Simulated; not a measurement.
# Tc of NaBi (P4/mmm) from its phonons

Aim: the phonon-mediated transition temperature of NaBi (P4/mmm) at ambient pressure, over a range of μ*. The cell shown first is a relaxed one, from steps not shown here.

Program: an electronic-structure code. Level of theory: DFT PBEsol, scalar-relativistic, plane waves, PseudoDojo norm-conserving pseudopotentials, in the first sound run; inputs show where later runs differ. Results are calculated unless marked as measured.

Experimental background.

“Bulk crystal growth and electronic characterization of the 3D Dirac Semimetal Na3Bi” (2015, arxiv:1502.03547) reports for NaBi, by low temperature resistivity (NaBi impurity intergrown in melt-grown Na3Bi crystals): superconducting transition temperature (approximate resistive transition attributed to NaBi intergrowth) 2 K.

## Step 1: The cell after earlier relaxation steps

Symmetry: P4/mmm, No. 123, tetragonal system. The conventional cell has a = 3.380 Å, b = 3.380 Å, c = 4.841 Å, α = 90.00°, β = 90.00°, γ = 90.00°. Na has 4 Na at 3.38 Å and 8 Bi at 3.40 Å nearest. Bi has 4 Bi at 3.38 Å and 8 Na at 3.40 Å nearest. Farther neighbours are not listed.

## Step 2: Electron–phonon run: PseudoDojo files

The run that gives the couplings also evaluates McMillan's and Allen and Dynes's formulas and, where asked, the Eliashberg equations, over a range of μ*.

Input file input.yaml:

```yaml
crystal:
  lattice:
    - [3.3802750217, 0.0, 0.0]
    - [0.0, 3.3802750217, 0.0]
    - [0.0, 0.0, 4.8406804209]
  atoms:
    - { symbol: Na, position: [0.5, 0.5, 0.5] }
    - { symbol: Bi, position: [0.0, 0.0, 0.0] }
kpoints:
  mp_grid: { grid: [6, 6, 4] }
hamiltonian:
  xc: pbesol
  pseudopotentials: { kind: nc, accuracy: standard }
scf:
  occupations: { method: methfessel_paxton, width: 0.2 }
output:
  eigenvalues: true
phonons:
  method: dfpt
  qmesh: [2, 2, 2]
  temperatures: { t_max: 1000, t_step: 50 }
  qpath:
    path:
      - [[0.0, 0.0, 0.0], [0.0, 0.5, 0.0], [0.5, 0.5, 0.0], [0.0, 0.0, 0.0], [0.0, 0.0, 0.5], [0.0, 0.5, 0.5], [0.5, 0.5, 0.5], [0.0, 0.0, 0.5]]
      - [[0.0, 0.5, 0.0], [0.0, 0.5, 0.5]]
      - [[0.5, 0.5, 0.0], [0.5, 0.5, 0.5]]
    npoints: 10
  electrical_resistivity:
    mesh: [12, 12, 8]
    temperatures: [20.0, 50.0, 80.0, 100.0, 150.0, 200.0, 273.0, 300.0, 400.0, 500.0, 600.0, 800.0]
  superconductivity: { mesh: [12, 12, 8], eliashberg_equations: false }
```

On the command line:

```bash
> dft run input.yaml --threads 4 --pin off --max-ram 10240MiB --backend cpu --events-out ev --progress --plain --runs-dir out
```

Numbers of over 12 decimals in the logs are rounded to 6 here.

Output:

```text
Engine: dft, aarch64-unknown-linux-gnu
Pseudopotentials: kind: nc
Pseudopotential: Na, nc, valence charge 9, recommended cutoff 1197.300995 eV (normal), Na.nc.paw (PseudoDojo's, or run here from an input of PseudoDojo's; its table is named by hamiltonian.pseudopotentials.accuracy)
Pseudopotential: Bi, nc, valence charge 15, recommended cutoff 897.975746 eV (normal), Bi.nc.paw (PseudoDojo's, or run here from an input of PseudoDojo's; its table is named by hamiltonian.pseudopotentials.accuracy)
Functional definition: PBEsol
  exchange = pbesol_x
  correlation = pbesol_c
Crystal: 2 atoms, lattice volume = 55.311 Å³
Basis set: ecut = 1197.300995 eV, 5247 PW (Γ), exchange–correlation on 80×80×120 points (8 copies of the dense FFT grid, shifted against one another)
Bands: 16, of which v1, the nominal top of the filled ones, is band 12 counted from 1 (11 counted from 0)
Symmetry: 16 space group operations
k-points: 30 of 144
Non-local potential: Na, projectors of the file, l = 0: 2, l = 1: 2
Non-local potential: Bi, projectors of the file, l = 0: 2, l = 1: 2, l = 2: 2, l = 3: 2
Initial density: superposition of atomic densities (chi_scale 0.1, normalization cell, long waves kept (reshape's long-wave potential 0.00 eV rms))
Initial wavefunctions: pseudopotential atomic-orbital guess
Functional: x = pbesol(κ = 0.804, μ = 0.123457), c = pbesol(β = 0.046)
SCF iter   1: F=—  HF=-3465.840799 eV  |F-HF|=—  |Δ(HF+E_count)|=         —  Δρ=5.32e-2  dr2=1.91e0  ethr=3.10e-3  ⟨swp⟩=4.9  Hψ=2243  notcnv=0
preconditioner: auto → none  [insulator: Δε(μ)=0.257 eV  Ē_g=8.890 eV  σ=0.200 eV  W_gap=0.56  n_scr=14 (ndim 8)  ℏωp=12.2 eV  f_vac=0.000  D(μ)=0.34/eV (n_scr^D=0)  ε∞_Penn≈2.9]
SCF iter   2: F=—  HF=-3464.996260 eV  |F-HF|=—  |Δ(HF+E_count)|=   8.45e-1  S|Δr|=    0.00e0  Δρ=9.45e-3  dr2=3.87e-2  ethr=3.10e-3  ⟨swp⟩=3.0  Hψ=1290  notcnv=0  defer=2
SCF iter   3: F=—  HF=-3464.990047 eV  |F-HF|=—  |Δ(HF+E_count)|=   6.21e-3  S|Δr|=    0.00e0  Δρ=5.03e-3  dr2=6.85e-3  ethr=1.61e-4  ⟨swp⟩=1.7  Hψ=648  notcnv=0  defer=2
SCF iter   4: F=—  HF=-3464.990469 eV  |F-HF|=—  |Δ(HF+E_count)|=   4.21e-4  S|Δr|=    0.00e0  Δρ=5.61e-4  dr2=1.57e-4  ethr=2.85e-5  ⟨swp⟩=1.5  Hψ=512  notcnv=0  defer=2
SCF iter   5: F=—  HF=-3464.990494 eV  |F-HF|=—  |Δ(HF+E_count)|=   2.54e-5  S|Δr|=    0.00e0  Δρ=6.85e-5  dr2=1.57e-6  ethr=6.56e-7  ⟨swp⟩=2.8  Hψ=765  notcnv=0  defer=2
SCF iter   6: F=—  HF=-3464.990399 eV  |F-HF|=—  |Δ(HF+E_count)|=   9.55e-5  S|Δr|=    0.00e0  Δρ=1.78e-5  dr2=6.69e-8  ethr=6.54e-9  ⟨swp⟩=2.3  Hψ=823  notcnv=0  defer=2
SCF iter   7: F=—  HF=-3464.990399 eV  |F-HF|=—  |Δ(HF+E_count)|=   6.47e-9  S|Δr|=    0.00e0  Δρ=2.70e-6  dr2=1.01e-9  ethr=2.79e-10  ⟨swp⟩=2.2  Hψ=806  notcnv=0  defer=2
SCF iter   8: F=—  HF=-3464.990399 eV  |F-HF|=—  |Δ(HF+E_count)|=  2.73e-12  S|Δr|=    0.00e0  Δρ=3.02e-7  dr2=1.38e-11  ethr=4.20e-12  ⟨swp⟩=2.2  Hψ=837  notcnv=0  defer=2
SCF iter   9: F=-3464.990399 eV  HF=-3464.990399 eV  |F-HF|=1.36e-12  |Δ(HF+E_count)|=  2.27e-12  S|Δr|=    0.00e0  Δρ=2.75e-8  dr2=3.33e-13  ethr=1.00e-12  ⟨swp⟩=8.1  Hψ=2609  notcnv=0
SCF 1 converged in 9 iterations: F = -3464.990399 eV  dr2 = 3.33e-13
Initial density: read from a saved state, or passed on in memory by an earlier SCF of this step, an earlier step, the calling program or the single point that the run made first
iter 1 solved again at ethr=2.37e-8 eV; its pass at ethr=3.10e-3 eV (dr2=5.68e-6 eV) is discarded
[...]
eigensolver tolerance schedule: the retry pair's looser diagonalisation over-reported the residual by 489178.46 of it (diagonalisation noise at an unbounded share of the residual, at the tolerance the schedule requests for it); recorded, not acted on — ethr = c·dr2/N_el stays at c = 1.0e-1
preconditioner: auto → none  [insulator: Δε(μ)=0.151 eV  Ē_g=9.408 eV  σ=0.200 eV  W_gap=0.54  n_scr=14 (ndim 8)  ℏωp=12.2 eV  f_vac=0.000  D(μ)=0.74/eV (n_scr^D=2)  ε∞_Penn≈2.7]
[...]
SCF iter   3: F=-3464.990399 eV  HF=-3464.990399 eV  |F-HF|=1.36e-12  |Δ(HF+E_count)|=  9.09e-13  S|Δr|=    0.00e0  Δρ=6.39e-8  dr2=2.14e-12  ethr=1.00e-12  ⟨swp⟩=1.3  Hψ=1090  notcnv=0
SCF 2 converged in 3 iterations: F = -3464.990399 eV  dr2 = 2.14e-12
phonons: the bands overlap, so this run is a metal and interpolates without the dipole-dipole term. If the crystal is really an insulator or semiconductor, its LO-TO splitting is missing
NSCF: frozen V_eff on 30 k-points
NSCF: frozen V_eff on 48 k-points
DFPT response loops at q = (0, 0, 0) (fractional): preconditioner auto → Kerker (q_TF=auto, 2.374 Å⁻¹) (partly filled bands, converged f_vac=0.000); β = 1.00, the filter's whole step (`scf.mixing.beta` (0.50) is not read by the response loops under this deck's `scf.mixing.preconditioner`; to damp them name `kerker` or `kerker_dos`, under which they read `scf.mixing.beta`, and type it under 1.00, their step now; both keys bind the ground state too); Broyden in place of MSR1
NSCF: frozen V_eff on 96 k-points
DFPT response loops at q = (0, 0, -0.5) (fractional): mixed as the last ones told, above
NSCF: frozen V_eff on 96 k-points
DFPT response loops at q = (0, -0.5, 0) (fractional): mixed as the last ones told, above
NSCF: frozen V_eff on 96 k-points
DFPT response loops at q = (0, -0.5, -0.5) (fractional): mixed as the last ones told, above
NSCF: frozen V_eff on 96 k-points
DFPT response loops at q = (-0.5, -0.5, 0) (fractional): mixed as the last ones told, above
NSCF: frozen V_eff on 96 k-points
DFPT response loops at q = (-0.5, -0.5, -0.5) (fractional): mixed as the last ones told, above
SCF iter   1: F=—  HF=-3465.840799 eV  |F-HF|=—  |Δ(HF+E_count)|=         —  Δρ=5.32e-2  dr2=1.91e0  ethr=3.10e-3  ⟨swp⟩=4.9  Hψ=2243  notcnv=0
SCF iter   2: F=—  HF=-3464.996260 eV  |F-HF|=—  |Δ(HF+E_count)|=   8.45e-1  S|Δr|=    0.00e0  Δρ=9.45e-3  dr2=3.87e-2  ethr=3.10e-3  ⟨swp⟩=3.0  Hψ=1290  notcnv=0  defer=2
SCF iter   3: F=—  HF=-3464.990047 eV  |F-HF|=—  |Δ(HF+E_count)|=   6.21e-3  S|Δr|=    0.00e0  Δρ=5.03e-3  dr2=6.85e-3  ethr=1.61e-4  ⟨swp⟩=1.7  Hψ=648  notcnv=0  defer=2
SCF iter   4: F=—  HF=-3464.990469 eV  |F-HF|=—  |Δ(HF+E_count)|=   4.21e-4  S|Δr|=    0.00e0  Δρ=5.61e-4  dr2=1.57e-4  ethr=2.85e-5  ⟨swp⟩=1.5  Hψ=512  notcnv=0  defer=2
SCF iter   5: F=—  HF=-3464.990494 eV  |F-HF|=—  |Δ(HF+E_count)|=   2.54e-5  S|Δr|=    0.00e0  Δρ=6.85e-5  dr2=1.57e-6  ethr=6.56e-7  ⟨swp⟩=2.8  Hψ=765  notcnv=0  defer=2
SCF iter   6: F=—  HF=-3464.990399 eV  |F-HF|=—  |Δ(HF+E_count)|=   9.55e-5  S|Δr|=    0.00e0  Δρ=1.78e-5  dr2=6.69e-8  ethr=6.54e-9  ⟨swp⟩=2.3  Hψ=823  notcnv=0  defer=2
[...]
400.00      4.2659e1              no      2.2485e1      2.2485e1      8.3006e1        4.5124e1          3.9607e1
    500.00      5.3552e1              no      2.8145e1      2.8145e1      1.0437e2        5.6687e1          4.9726e1
    600.00      6.4473e1              no      3.3805e1      3.3805e1      1.2581e2        6.8321e1          5.9867e1
    800.00      8.6435e1              no      4.5166e1      4.5166e1      1.6897e2        9.1779e1          8.0250e1
  mean free path at 20 K (of a tensor a third of its trace): 333 nm by what each carries, 266 by the Fermi surface alone
  Hall coefficient in a weak field at 20 K (a third of the trace): 1.250e-10 m³/C (how far it moves between the two finest meshes is not known); by each state's relaxation time: 9.724e-11 m³/C; by a constant relaxation time: 3.522e-11 m³/C
  mean free path at 50 K (of a tensor a third of its trace): 46.4 nm by what each carries, 43.0 by the Fermi surface alone
  Hall coefficient in a weak field at 50 K (a third of the trace): 1.631e-10 m³/C (how far it moves between the two finest meshes is not known); by each state's relaxation time: 9.812e-11 m³/C; by a constant relaxation time: 3.501e-11 m³/C
  mean free path at 80 K (of a tensor a third of its trace): 25.8 nm by what each carries, 24.2 by the Fermi surface alone
  Hall coefficient in a weak field at 80 K (a third of the trace): 1.593e-10 m³/C (how far it moves between the two finest meshes is not known); by each state's relaxation time: 9.542e-11 m³/C; by a constant relaxation time: 3.464e-11 m³/C
  mean free path at 100 K (of a tensor a third of its trace): 20.1 nm by what each carries, 18.8 by the Fermi surface alone
  Hall coefficient in a weak field at 100 K (a third of the trace): 1.578e-10 m³/C (how far it moves between the two finest meshes is not known); by each state's relaxation time: 9.442e-11 m³/C; by a constant relaxation time: 3.448e-11 m³/C
  mean free path at 150 K (of a tensor a third of its trace): 13.0 nm by what each carries, 12.2 by the Fermi surface alone
  Hall coefficient in a weak field at 150 K (a third of the trace): 1.564e-10 m³/C (how far it moves between the two finest meshes is not known); by each state's relaxation time: 9.367e-11 m³/C; by a constant relaxation time: 3.454e-11 m³/C
  mean free path at 200 K (of a tensor a third of its trace): 9.64 nm by what each carries, 9.06 by the Fermi surface alone
  Hall coefficient in a weak field at 200 K (a third of the trace): 1.564e-10 m³/C (how far it moves between the two finest meshes is not known); by each state's relaxation time: 9.396e-11 m³/C; by a constant relaxation time: 3.502e-11 m³/C
  mean free path at 273 K (of a tensor a third of its trace): 7.00 nm by what each carries, 6.59 by the Fermi surface alone
  Hall coefficient in a weak field at 273 K (a third of the trace): 1.571e-10 m³/C (how far it moves between the two finest meshes is not known); by each state's relaxation time: 9.483e-11 m³/C; by a constant relaxation time: 3.595e-11 m³/C
  mean free path at 300 K (of a tensor a third of its trace): 6.36 nm by what each carries, 5.99 by the Fermi surface alone
  Hall coefficient in a weak field at 300 K (a third of the trace): 1.574e-10 m³/C (how far it moves between the two finest meshes is not known); by each state's relaxation time: 9.518e-11 m³/C; by a constant relaxation time: 3.629e-11 m³/C
  mean free path at 400 K (of a tensor a third of its trace): 4.74 nm by what each carries, 4.47 by the Fermi surface alone
  Hall coefficient in a weak field at 400 K (a third of the trace): 1.584e-10 m³/C (how far it moves between the two finest meshes is not known); by each state's relaxation time: 9.621e-11 m³/C; by a constant relaxation time: 3.736e-11 m³/C
  mean free path at 500 K (of a tensor a third of its trace): 3.78 nm by what each carries, 3.57 by the Fermi surface alone
  Hall coefficient in a weak field at 500 K (a third of the trace): 1.592e-10 m³/C (how far it moves between the two finest meshes is not known); by each state's relaxation time: 9.696e-11 m³/C; by a constant relaxation time: 3.810e-11 m³/C
  mean free path at 600 K (of a tensor a third of its trace): 3.14 nm by what each carries, 2.97 by the Fermi surface alone
  Hall coefficient in a weak field at 600 K (a third of the trace): 1.598e-10 m³/C (how far it moves between the two finest meshes is not known); by each state's relaxation time: 9.748e-11 m³/C; by a constant relaxation time: 3.858e-11 m³/C
  mean free path at 800 K (of a tensor a third of its trace): 2.34 nm by what each carries, 2.22 by the Fermi surface alone
  Hall coefficient in a weak field at 800 K (a third of the trace): 1.606e-10 m³/C (how far it moves between the two finest meshes is not known); by each state's relaxation time: 9.803e-11 m³/C; by a constant relaxation time: 3.902e-11 m³/C
  the resistivity times a path that all electrons share, by the Fermi surface of the deck's mesh alone (a third of the trace): 1.807e-15 Ω·m²
  not converged in the mesh (λ; λ_tr; the resistivity at 20 K by 31.98 %; the resistivity at 50 K by 29.01 %; the resistivity at 80 K by 28.77 %; the resistivity at 100 K by 28.70 %; the resistivity at 150 K by 28.47 %; the resistivity at 200 K by 28.20 %; the resistivity at 273 K by 27.93 %; the resistivity at 300 K by 27.88 %; the resistivity at 400 K by 27.95 %; the resistivity at 500 K by 28.22 %; the resistivity [...]
  vibrations of 8 cells: unjudged by the run; compare a larger repeat
  the changes of the potential over all sites missed a rigid shift's by 0.00 % (the site terms' by 0.00 %)
  between the force constants' wavevectors the phonons are obtained by Fourier interpolation alone: along a vector of fewer than three repeats the shortest translation of the supercell is 6.761 Å, and under 8.451 Å the phonon self-energy is left out by default: enlarge phonons.supercell (under dfpt, phonons.qmesh)
--- Superconductivity: potentials and phonons of a 2×2×2 supercell ---
  pairing by harmonic phonons, in the closed forms alone; spin fluctuations are left out, and so is spin–orbit coupling
           mesh         λ    ħω_log (meV)  μ* declared at (meV)
        12×12×8    0.6875           5.647                6.626
          6×6×4    0.7034           5.520                6.364
  λ by the species' shares of the modes' patterns: Na 0.0472, Bi 0.6404
  transition temperature on the deck's mesh (K), isotropic and anisotropic, restricted to the Fermi surface (FSR) and over the full bandwidth (FBW), and the last with the density of states resolved in a narrower window:
        μ*   McMillan   Allen–Dynes      iso. FSR      iso. FBW    aniso. FSR    aniso. FBW  narrow window
      0.08      2.559         2.661             -             -             -             -              -
      0.10      2.180         2.259             -             -             -             -              -
      0.12      1.825         1.885             -             -             -             -              -
      0.13      1.657         1.710             -             -             -             -              -
      0.14      1.496         1.542             -             -             -             -              -
      0.16      1.197         1.230             -             -             -             -              -
      0.20      0.696         0.713             -             -             -             -              -
  not judged without the Eliashberg equations: between neighbouring meshes, the two finest first, λ moves by 2.31 %
  vibrations of 8 cells: unjudged by the run; compare a larger repeat
  the changes of the potential over all sites missed a rigid shift's by 0.00 % (the site terms' by 0.00 %)
  between the force constants' wavevectors the phonons are obtained by Fourier interpolation alone: along a vector of fewer than three repeats the shortest translation of the supercell is 6.761 Å, and under 8.451 Å the phonon self-energy is left out by default: enlarge phonons.supercell (under dfpt, phonons.qmesh)
[key lines of the parts left out:]
SCF converged after 9 iterations
Free energy (F): -3464.990399 eV
Fermi energy:    8.112307 eV
```

Wall time 2.7 min (4 threads of Arm Neoverse V2, shared host); peak memory 1.9 GiB.

This step gave:

- volume per atom: 27.66 Å³
- metallic on mesh: yes
- gap on the k-mesh: 0 eV
- zero point energy: 0.03365 eV/cell
- share of imaginary modes in the plain interpolation between solved wavevectors: 0
- highest frequency, solved or plainly interpolated: 174.6 cm⁻¹
- Debye temperature (second moment): 193 K
- resistivity at 300 K: 31.8 μΩ cm, mean of the axes
- coupling constant λ: 0.6875
- density of states at the Fermi level: 0.3465 states/eV a spin and cell
- log mean phonon energy ħω_log: 5.647 meV
- transport coupling constant λ_tr: 0.9881, 0.9881, 0.5809 (xx, yy, zz)
- Drude plasma energy: 7.963, 7.963, 3.352 eV (xx, yy, zz)
- resistivity times mean free path: 10.61, 10.61, 32.98 × 10⁻¹⁶ Ω m² (xx, yy, zz)
- second-moment phonon energy ħω₂: 6.626 meV
- coupling λ by branch: 0.201, 0.182, 0.272, 0.00716, 0.0134, 0.0124 (branches by rank of frequency)

Transition temperatures:

```tsv
μ*	McMillan Tc (K)	Allen–Dynes Tc (K)
0.08	2.56	2.66
0.1	2.18	2.26
0.12	1.83	1.89
0.13	1.66	1.71
0.14	1.5	1.54
0.16	1.2	1.23
0.2	0.696	0.713
```

[end of part 1 of 3]

[Logs are printed without paths, hosts, clocks, repeated set-up lines and the standing remarks that a program may print on its own settings, such as how far it seeks lower states.]

[Hosts, paths, dates, database ids (printed as entryN), source tags and the programs' standing remarks are cut or masked in the printed files.]
